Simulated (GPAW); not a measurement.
Computed results, one entry a study.

## Si K ELNES/XANES of Si2W (P6_222) from DFT

Symmetry: P6_222, No. 180, hexagonal system. Conventional cell: a = 4.617 Å, b = 4.617 Å, c = 6.653 Å, α = 90.00°, β = 90.00°, γ = 120.00°. Nearest to W lie 10 Si at 2.59 to 2.69 Å. Nearest to Si lie 5 Si at 2.57 to 2.69 Å and 5 W at 2.59 to 2.69 Å. Farther neighbours are not listed.

```yaml
method: X-ray absorption from dipole matrix elements to empty bands, plane-wave PAW LDA (and 1 further level or step)
program: GPAW 26.7.0
settings_of_one_run: absorber element Si, edge K, core hole XCH, cutoff 430 eV, 6×6×4 k-mesh, smearing width 0.1 eV, charge keyword -1 e, hole distance 4.617 Å, k mesh spectrum 8×8×5, empty bands 91, core width tabulated 0.48 eV
cost: 11 runs, 14 min in all on 4 MPI ranks of AMD EPYC 9R14 (Zen 4), shared host (the runs of this entry)
notes: The holes are only 4.6 Å apart, so the shape is probably not converged with cell size; no larger cell was run here. The structure is a computed Materials Project entry and may be a hypothetical form.
absorber_and_edge: Si K, atom 4 of the ground-state input (counted from 1)
surroundings: 2 Si at 2.57 Å, 2 W at 2.59 Å, 1 Si at 2.62 Å, 3 W at 2.65 to 2.69 Å, 2 Si at 2.69 Å and 4 Si at 3.17 to 3.23 Å (14-fold, site symmetry 2)
highest_intensity_below_16_ev: 5.1 eV above the zero, height 1.85
photon_energy_of_the_zero_with_the_added_terms: 1829.6 eV (raw 1844.5 eV; LDA puts this hole about 8 eV below PBE, itself good to a few eV)
```

From V × 0.94 to V × 1.06 the nearest distance grows by 0.103 Å and the zero moves by -0.12 eV. Above their own zero, the maxima move from 0.7 to 0.8 eV, from 3.0 to 2.6 eV, from 5.2 to 4.8 eV and from 14.6 to 13.6 eV. The one highest in energy moves most, in the direction that the rule ΔE·R² ≈ constant for scattering resonances gives. The Si K edge of atom 4, with 2 Si at 2.57 Å, 2 W at 2.59 Å, 1 Si at 2.62 Å, 3 W at 2.65 to 2.69 Å, 2 Si at 2.69 Å and 4 Si at 3.17 to 3.23 Å (14-fold, site symmetry 2), has its highest intensity of the first 16 eV at 5.1 eV above the zero, near 1835 eV in photon energy (LDA puts this hole about 8 eV below PBE, itself good to a few eV), 1.9 times the mean level of the first 20 eV (Gaussian full width 0.9 eV up to 4 eV, rising linearly to 3.5 eV at 25 eV). At the Si K edge of atom 4 polarisation matters most near 6.0 eV, where the curves differ by 0.5 on this scale.

[Logs are printed without paths, hosts, clocks, repeated set-up lines and the standing remarks that a program may print on its own settings, such as how far it seeks lower states.]

[Hosts, paths, dates, database ids (printed as entryN), source tags and the programs' standing remarks are cut or masked in the printed files.]

[Lists of maxima count a maximum above −3 eV only where it reaches 4 % of the highest in the window and stands out from its surroundings by 2 % of it (1.5 % where it reaches 55 %); shoulders and weaker maxima are passed over, and of the rest the first, up to two pre-edge ones and the few strongest are named.]
